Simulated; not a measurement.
The system is NiO, space group Fm-3m.

It takes space group Fm-3m (No. 225, cubic). The conventional cell has a = 4.172 Å, b = 4.172 Å, c = 4.172 Å, α = 90.00°, β = 90.00°, γ = 90.00°. Nearest to Ni lie 6 O at 2.09 Å. Nearest to O lie 6 Ni at 2.09 Å. Farther neighbours and most contacts between anions are not listed.

```xyz
4
Lattice="0.0000 2.0859 2.0859 2.0859 0.0000 2.0859 4.1718 4.1718 0.0000" Properties=species:S:1:pos:R:3 pbc="T T T"
Ni    0.0000    0.0000    0.0000
Ni    2.0859    2.0859    0.0000
O     2.0859    2.0859    2.0859
O     4.1718    4.1718    2.0859
```

Level of theory: PBE with U = 6 eV on Ni d; plane-wave spin-polarised DFT, collinear, default PAW files, self-consistent single point. Settings: cutoff 420 eV, 12×12×6 k-mesh, Fermi-Dirac occupations, smearing width 0.1 eV, search for lower states off, initial order antiferro q=(0,0,1/2) +-, supercell matrix ([1, 0, 0], [0, 1, 0], [0, 0, 2]), starting moments 2 -2 0 0 μB. Functional: PBE with U = 6 eV on Ni d. The cell is a database entry; whether it is the phase that this substance takes at low temperature was not checked, so the results belong to this structure alone. The program's own search for lower states was off in the run that this rests on.

Question: Predict the site moment.

Opposed moments of equal size cancel, so the cell has no net moment. Symmetry leaves 2 kinds of site among the 4 atoms, and equivalent atoms carry values of equal size. Of the site moment by atom, the largest in size is 1.66 μB, on Ni1.

Site moment by atom:

| atom | site moment (μB) |
| --- | --- |
| Ni1 | 1.66 |
| Ni2 | -1.66 |
| O3 | 0.00 |
| O4 | 0.00 |

The run (SCF, PBE+U, spin-polarised, NiO, 4 atoms, k-mesh 12×12×6, cutoff 420 eV) took 4.1 s on 2 threads of Intel Xeon 6975P-C (Granite Rapids), shared host.

[Logs and program files are shortened in this print: banners, set-up blocks, solver, clock and traceback lines can be left out without a mark of their own.]

[Logs are printed without paths, hosts, clocks, repeated set-up lines and the standing remarks that a program may print on its own settings, such as how far it seeks lower states.]

[Hosts, paths, dates, database ids (printed as entryN), source tags and the programs' standing remarks are cut or masked in the printed files.]

[Where a cell is said to come from a database of computed structures, the database is the Materials Project.]
